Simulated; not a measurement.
# Optical spectrum of TaCl3O (model structure), level by level, part 2 of 2

Aim: to see which settings the spectrum of TaCl3O (model structure) depends on, and what each costs. The structure is a model built here, which may or may not match a known phase.

DFT, PBE, plane-wave PAW, default files, scalar-relativistic, independent-particle optical response without local fields.

So far. Step 4 (Functional PBEsol): The static polarisability goes from 1.88 to 1.95 Å, the least direct gap goes from 1.67 to 1.59 eV, the onset goes from 2.67 to 2.58 eV and the strongest peak goes from 3.46 to 3.42 eV, at about the same cost. Step 5 (Coarser mesh, 6×6×1): The static polarisability stays at 1.88 Å, the least direct gap stays at 1.67 eV, the onset stays at 2.67 eV and the strongest peak stays at 3.46 eV, in 36 % of the base run's time.

### 7. Line width, 0.3 eV (continued)

The absorbance of the free sheet, E ∥ x has structure finer than the step of the table below, so its rows give means over 0.5 eV, whole bins alone (the curve runs from 0 to 20 eV). Peaks (eV: height): base run 3.45: 17.4, 6.45: 14.9, 10.25: 12.9, 11.85: 11.9, 15.35: 13.2; line width, 0.3 eV 3.45: 9.47, 6.50: 10.5, 10.25: 11.1, 11.90: 10.1, 14.85: 12.1.

The runs together, line E ∥ x. Absorbance of the free sheet, E ∥ x against photon energy; means over each step:

| photon energy (eV) | base run (%) | line width, 0.3 eV (%) |
| --- | --- | --- |
| 1.0 | 0 | 7.4e-5 |
| 1.5 | 0.00462 | 0.00615 |
| 2.0 | 0.0259 | 0.0268 |
| 2.5 | 0.197 | 0.322 |
| 3.0 | 2.17 | 3.11 |
| 3.5 | 9.55 | 8.35 |
| 4.0 | 3.79 | 4.27 |
| 4.5 | 3.17 | 3.19 |
| 5.0 | 2.70 | 2.76 |
| 5.5 | 2.51 | 2.63 |
| 6.0 | 3.93 | 4.90 |
| 6.5 | 11.1 | 9.71 |
| 7.0 | 5.75 | 6.22 |
| 7.5 | 4.25 | 4.33 |
| 8.0 | 3.64 | 3.79 |
| 8.5 | 4.46 | 4.35 |
| 9.0 | 4.33 | 4.48 |
| 9.5 | 6.00 | 6.16 |
| 10.0 | 10.0 | 9.75 |
| 10.5 | 10.2 | 10.2 |
| 11.0 | 9.03 | 8.89 |
| 11.5 | 8.19 | 8.76 |
| 12.0 | 10.1 | 9.67 |
| 12.5 | 7.63 | 7.74 |
| 13.0 | 7.29 | 7.31 |
| 13.5 | 7.55 | 7.70 |
| 14.0 | 9.09 | 9.06 |
| 14.5 | 11.0 | 11.0 |
| 15.0 | 12.1 | 12.1 |
| 15.5 | 11.2 | 11.1 |
| 16.0 | 8.64 | 8.48 |
| 16.5 | 5.01 | 5.34 |
| 17.0 | 4.33 | 4.29 |
| 17.5 | 4.01 | 4.06 |
| 18.0 | 4.20 | 4.18 |
| 18.5 | 4.08 | 4.00 |
| 19.0 | 3.48 | 3.62 |
| 19.5 | 3.96 | 3.90 |

The static polarisability hardly moves (1.884 to 1.888 Å), the least direct gap stays at 1.67 eV, the onset goes from 2.67 to 2.62 eV and the strongest peak, at 3.46 eV before, now lies at 14.9 eV, at about the same cost.

### 8. Scissors of 1 eV

A scissors shift moves all empty bands up rigidly, as a cheap stand-in for the quasiparticle correction.

input.yaml

```yaml
crystal:
  lattice:
    - [4.9832620352, 0.0, 0.0]
    - [4.9832620352, 3.8653881772, 0.0]
    - [0.0, 0.0, 19.66]
  atoms:
    - { symbol: Ta, position: [0.0, 0.0, 0.5] }
    - { symbol: Cl, position: [0.0, 0.0, 0.6184473966] }
    - { symbol: Cl, position: [0.5, 0.0, 0.5] }
    - { symbol: Cl, position: [0.0, 0.0, 0.3815526034] }
    - { symbol: O, position: [0.5, 0.5, 0.5] }
kpoints:
  mp_grid: { grid: [9, 9, 1] }
scf:
  occupations: { method: fixed }
hamiltonian:
  xc: pbe
  pseudopotentials: { kind: paw }
output:
  optics:
    e_range: [0, 20]
    de: 0.05
    sigma: 0.1
    scissors: 1.0
    nscf_kmesh: { grid: [12, 12, 1] }
    bands: { spectra_wanted_up_to: 20 }
```

On the command line:

```sh
$ dft run input.yaml --threads 4 --pin off --max-ram 8192MiB --backend cpu --events-out ev --progress --plain --runs-dir out
```

Wall time 70 s (4 threads of Intel Xeon Platinum 8375C at 2.90GHz (Ice Lake), shared host); peak memory 2.3 GiB.

This step gave:

- static polarisability along x: 1.600 Å
- onset (0.5 % absorbance, or the direct gap if higher): 3.648 eV
- strongest absorbance peak: 4.458 eV
- peak absorbance: 21.29 %
- least direct gap on the mesh: 2.668 eV
- bands summed: 110
- spectra valid up to: 26.00 eV
- program's estimate of the k-sum error in Im epsilon: 0.13 %
- electrons in the f-sum: 30.36

The absorbance of the free sheet, E ∥ x has structure finer than the step of the table below, so its rows give means over 0.5 eV, whole bins alone (the curve runs from 0 to 20 eV). Peaks (eV: height): base run 3.45: 17.4, 6.45: 14.9, 10.25: 12.9, 11.85: 11.9, 15.35: 13.2; scissors of 1 eV 4.45: 21.2, 7.45: 16.8, 11.25: 13.9, 12.85: 12.8, 16.35: 13.9.

The runs together, line E ∥ x. The absorbance of the free sheet, E ∥ x by photon energy; means over each step:

| photon energy (eV) | base run (%) | scissors of 1 eV (%) |
| --- | --- | --- |
| 1.0 | 0 | 0 |
| 1.5 | 0.00462 | 0 |
| 2.0 | 0.0259 | 0 |
| 2.5 | 0.197 | 0.00735 |
| 3.0 | 2.17 | 0.0389 |
| 3.5 | 9.55 | 0.271 |
| 4.0 | 3.79 | 2.84 |
| 4.5 | 3.17 | 11.8 |
| 5.0 | 2.70 | 4.69 |
| 5.5 | 2.51 | 3.85 |
| 6.0 | 3.93 | 3.22 |
| 6.5 | 11.1 | 2.95 |
| 7.0 | 5.75 | 4.55 |
| 7.5 | 4.25 | 12.6 |
| 8.0 | 3.64 | 6.52 |
| 8.5 | 4.46 | 4.79 |
| 9.0 | 4.33 | 4.08 |
| 9.5 | 6.00 | 4.96 |
| 10.0 | 10.0 | 4.79 |
| 10.5 | 10.2 | 6.58 |
| 11.0 | 9.03 | 10.9 |
| 11.5 | 8.19 | 11.0 |
| 12.0 | 10.1 | 9.77 |
| 12.5 | 7.63 | 8.84 |
| 13.0 | 7.29 | 10.9 |
| 13.5 | 7.55 | 8.18 |
| 14.0 | 9.09 | 7.80 |
| 14.5 | 11.0 | 8.06 |
| 15.0 | 12.1 | 9.68 |
| 15.5 | 11.2 | 11.7 |
| 16.0 | 8.64 | 12.8 |
| 16.5 | 5.01 | 11.8 |
| 17.0 | 4.33 | 9.12 |
| 17.5 | 4.01 | 5.30 |
| 18.0 | 4.20 | 4.57 |
| 18.5 | 4.08 | 4.23 |
| 19.0 | 3.48 | 4.42 |
| 19.5 | 3.96 | 4.29 |

The static polarisability goes from 1.88 to 1.60 Å, the least direct gap goes from 1.67 to 2.67 eV, the onset goes from 2.67 to 3.65 eV and the strongest peak goes from 3.46 to 4.46 eV, at about the same cost.

### 9. Cost and result

Missteps, static runs and runs along another axis are left out of this table.

Times are for 4 threads of Intel Xeon Platinum 8375C at 2.90GHz (Ice Lake), shared host. The runs compared:

| no. | run | strongest absorbance peak (eV) | least direct gap on the mesh (eV) | static polarisability along x (Å) | onset (0.5 % absorbance, or the direct gap if higher) (eV) | time | memory (GiB) |
| --- | --- | --- | --- | --- | --- | --- | --- |
| 1 | spectrum | 3.459 | 1.668 | 1.884 | 2.669 | 77 s | 2.4 |
| 2 | functional PBEsol | 3.420 | 1.589 | 1.948 | 2.578 | 82 s | 2.3 |
| 3 | coarser mesh, 6×6×1 | 3.459 | 1.668 | 1.884 | 2.669 | 28 s | 1.7 |
| 4 | line width, 0.3 eV | 14.87 | 1.668 | 1.888 | 2.624 | 65 s | 2.4 |
| 5 | scissors of 1 eV | 4.458 | 2.668 | 1.600 | 3.648 | 70 s | 2.3 |

### 10. Outcome

| Quantity | Value |
| --- | --- |
| static polarisability along x | 1.88 Å |
| onset (0.5 % absorbance, or the direct gap if higher) | 2.67 eV |
| strongest absorbance peak | 3.46 eV |
| peak absorbance | 17.4 % |

The static polarisability, missteps apart, moves most in “scissors of 1 eV” (-15 %) and “functional PBEsol” (+3 %). It changes by under 1 % in “line width, 0.3 eV” and “coarser mesh, 6×6×1”. The absorbance passes 0.5 % only at 2.67 eV, 1.00 eV above the least direct gap: the lowest transitions are weak or forbidden for this polarisation, or few states take part. Excitons and phonon-assisted transitions are missing, and so are local fields; PBE gaps are as a rule too small, which pulls the onset down and the polarisability up. In the base run ε includes the program's bounded estimate of what the bands above those summed add. Spin-orbit coupling is left out although heavy atoms are present. In the base run the cell is 19.7 Å high, and the in-plane polarisability is (ε − 1) times that height over 4π; a run in another cell uses its own height.

[Logs are printed without paths, hosts, clocks, repeated set-up lines and the standing remarks that a program may print on its own settings, such as how far it seeks lower states.]

[Hosts, paths, dates, database ids (printed as entryN), source tags and the programs' standing remarks are cut or masked in the printed files.]
